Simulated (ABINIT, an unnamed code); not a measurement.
## KSc2F7 (Cmmm): changed settings of a GW run in ABINIT

What do changed inputs do to GW on KSc2F7 (Cmmm)?

Method: PBEsol and many-body steps on it, plane waves, in ABINIT 10.8.3.

This is a report of a sequence of runs, with most program output left out.

## (1) Set-up

Symmetry: Cmmm, No. 65, orthorhombic system. The conventional cell has a = 6.544 Å, b = 10.590 Å, c = 4.048 Å, α = 90.00°, β = 90.00°, γ = 90.00°. Nearest to K lie 10 F at 2.82 to 3.14 Å. Nearest to Sc lie 7 F at 2.03 to 2.12 Å. F has 2 Sc at 2.03 Å and 1 K at 3.14 Å nearest. F has 2 Sc at 2.10 to 2.12 Å and 2 K at 2.82 Å nearest. Nearest to F lie 2 Sc at 2.05 Å. Farther neighbours and most contacts between anions are not listed.

As a file:

```cif
data_structure
_symmetry_space_group_name_H-M 'Cmmm'
_symmetry_Int_Tables_number 65
_cell_length_a 6.5441
_cell_length_b 10.5896
_cell_length_c 4.0483
_cell_angle_alpha 90.000
_cell_angle_beta 90.000
_cell_angle_gamma 90.000
_cell_volume 280.55
loop_
_atom_site_label
_atom_site_type_symbol
_atom_site_symmetry_multiplicity
_atom_site_Wyckoff_symbol
_atom_site_fract_x
_atom_site_fract_y
_atom_site_fract_z
_atom_site_occupancy
K1 K 2 a 0.00000 0.00000 0.00000 1
Sc1 Sc 4 j 0.50000 0.19342 0.50000 1
F1 F 4 i 0.50000 0.20320 0.00000 1
F2 F 8 q 0.18926 0.85603 0.50000 1
F3 F 2 c 0.50000 0.00000 0.50000 1
```

The cell and positions are those that the Materials Project relaxed with its own functionals (PBE, PBE+U or r2SCAN), kept fixed.

## (2) Screening, 2×2×4 mesh, 169 bands, screening to 141.5 eV

This step: ABINIT 10.8.3; RPA screening on PBEsol, plane waves, norm-conserving pseudopotentials.

The RPA dielectric matrix is built and inverted for each q.

Contents of run.abi:

```
acell 3*1.0 Angstrom
rprim 
  3.272067975100 -5.294810533200 0.000000000000
  3.272067975100 5.294810533200 0.000000000000
  0.000000000000 0.000000000000 4.048344840000
ntypat 3
znucl 19 21 9
natom 10
typat 1 2 2 3 3 3 3 3 3 3
xred 
  0.000000000000 0.000000000000 0.000000000000
  0.306578570000 0.693421430000 0.500000000000
  0.693421430000 0.306578570000 0.500000000000
  0.296803150000 0.703196850000 0.000000000000
  0.703196850000 0.296803150000 0.000000000000
  0.333230630000 0.045284620000 0.500000000000
  0.666769370000 0.954715380000 0.500000000000
  0.045284620000 0.333230630000 0.500000000000
  0.954715380000 0.666769370000 0.500000000000
  0.500000000000 0.500000000000 0.500000000000
pp_dirpath "pseudos"
pseudos "K.upf, Sc.upf, F.upf"
ecut 36
ngkpt 2 2 4
nshiftk 1
shiftk 0 0 0
kptopt 1
chksymbreak 0
istwfk *1
occopt 1
irdwfk 1
optdriver 3
nband 169
ecuteps 5.2
inclvkb 2
awtr 1
symchi 1
indata_prefix "in"
outdata_prefix "out"
tmpdata_prefix "tmp"
```

The run is started by

```
> OMP_NUM_THREADS=1 mpirun -n 4 abinit run.abi > log
```

Run time: 5.1 min. Hardware: 4 MPI ranks of Arm Neoverse V1, shared host; peak memory 3 GiB; 20 min of CPU time.

This step gave:

```
ε∞ with local fields, on this mesh, along the program's q direction : 2.317
the same without local fields                                       : 2.484
plasma frequency                                                    : 28.04 eV
plane waves in the screening matrix                                 : 531
```

Local fields lower ε∞ by 7 %. On a Γ-centred mesh this coarse the value itself is usually too large, while a short band sum pulls it down.

## (3) Base

The self-energy is evaluated for the states that the input lists, and the levels follow from it, in one-shot runs by the linearised quasiparticle equation.

This step: G0W0 on PBEsol, plane waves, norm-conserving pseudopotentials.

run.abi: that of step 2 with these lines changed.

```diff
@@ -31,8 +31,17 @@
 irdwfk 1
-optdriver 3
+optdriver 4
 nband 169
+gwcalctyp 0
+ecutsigx 36
+symsigma 1
+nkptgw 2
+kptgw 
+  0.0000000000 0.0000000000 0.0000000000
+  0.5000000000 0.5000000000 0.0000000000
+bdgw 
+  39 42
+  39 42
 ecuteps 5.2
-inclvkb 2
-awtr 1
-symchi 1
+irdscr 1
+ppmodel 1
 indata_prefix "in"
```

Wall time 47 s (4 MPI ranks); peak memory 2.3 GiB; 3.1 min of CPU time.

Numbers from this step:

| Quantity | Value |
| --- | --- |
| G0W0 gap on the points computed | 10.73 eV |
| starting gap on the mesh | 5.867 eV |
| k of the valence top | 0, 0, 0 |
| k of the conduction bottom | 0.5, 0.5, 0 |
| Z at the valence top | 0.804 |
| Z at the conduction bottom | 0.837 |
| least direct G0W0 gap on the computed points | 10.79 eV |

The gap on the mesh goes from 5.87 eV to 10.73 eV, a correction of +4.86 eV.

## (4) Screening cutoff above the file's

run.abi: that of step 3 with these lines changed.

```diff
@@ -43,3 +43,3 @@
   39 42
-ecuteps 5.2
+ecuteps 20.8
 irdscr 1
@@ -49 +49,2 @@
 tmpdata_prefix "tmp"
+gwmem 10
```

Run time: 48 s. Hardware: 4 MPI ranks; peak memory 1.3 GiB; 3.2 min of CPU time.

The run ended normally, though the input holds a fault or crude settings.

The fault put into this input: screening cutoff above the file's. It printed a gap of 10.73 eV, the value of the sound run: the program fell back on what its files hold, so an unchanged gap is no proof of convergence.

## (5) Side by side

Times are wall times on 4 MPI ranks of Arm Neoverse V1, shared host, good to a factor of about two. A run's time includes the screening step that it read.

```csv
run,mesh,bands,screening cutoff (eV),DFT gap (eV),gap on the mesh (eV),direct (eV),ε∞ used,time
base,2×2×4,169,141.5,5.867,10.727,10.791,2.32,5.9 min
```

## (6) Summary of results

```json
{"base": "10.727 eV", "known limits": "not at the basis limit; coarse k mesh"}
```

**Reading.** Bands and cutoff are finite, so the gap is not at the basis limit. The miss can reach some tenths of an eV and take either sign; the mesh is an error of its own. In the G0W0 run levels were corrected at 2 k points alone, so a gap called «on the mesh» is the least over those, and an edge elsewhere would be missed. The 2×2×4 mesh is coarse for this cell, which bears on the long-range parts of exchange and screening.

[Paths, hosts, dates, memory and timing lines, banners, echoed tables and standing remarks are left out of the program output.]

[Logs are printed without paths, hosts, clocks, repeated set-up lines and the standing remarks that a program may print on its own settings, such as how far it seeks lower states.]

[Runs of the session that timed out or met a known fault of the program may be left out.]

[Hosts, paths, dates, database ids (printed as entryN), source tags and the programs' standing remarks are cut or masked in the printed files.]

[G0W0 gaps are taken among the corrected bands and points alone; a level outside them can change the order at an edge.]

[Where the unnamed code stands beside ABINIT at settings called matched, ABINIT's density can come from a denser mesh and the files from another edition; pairs whose starting gaps differed by over 0.03 eV were left out, so agreement reads better than it is.]
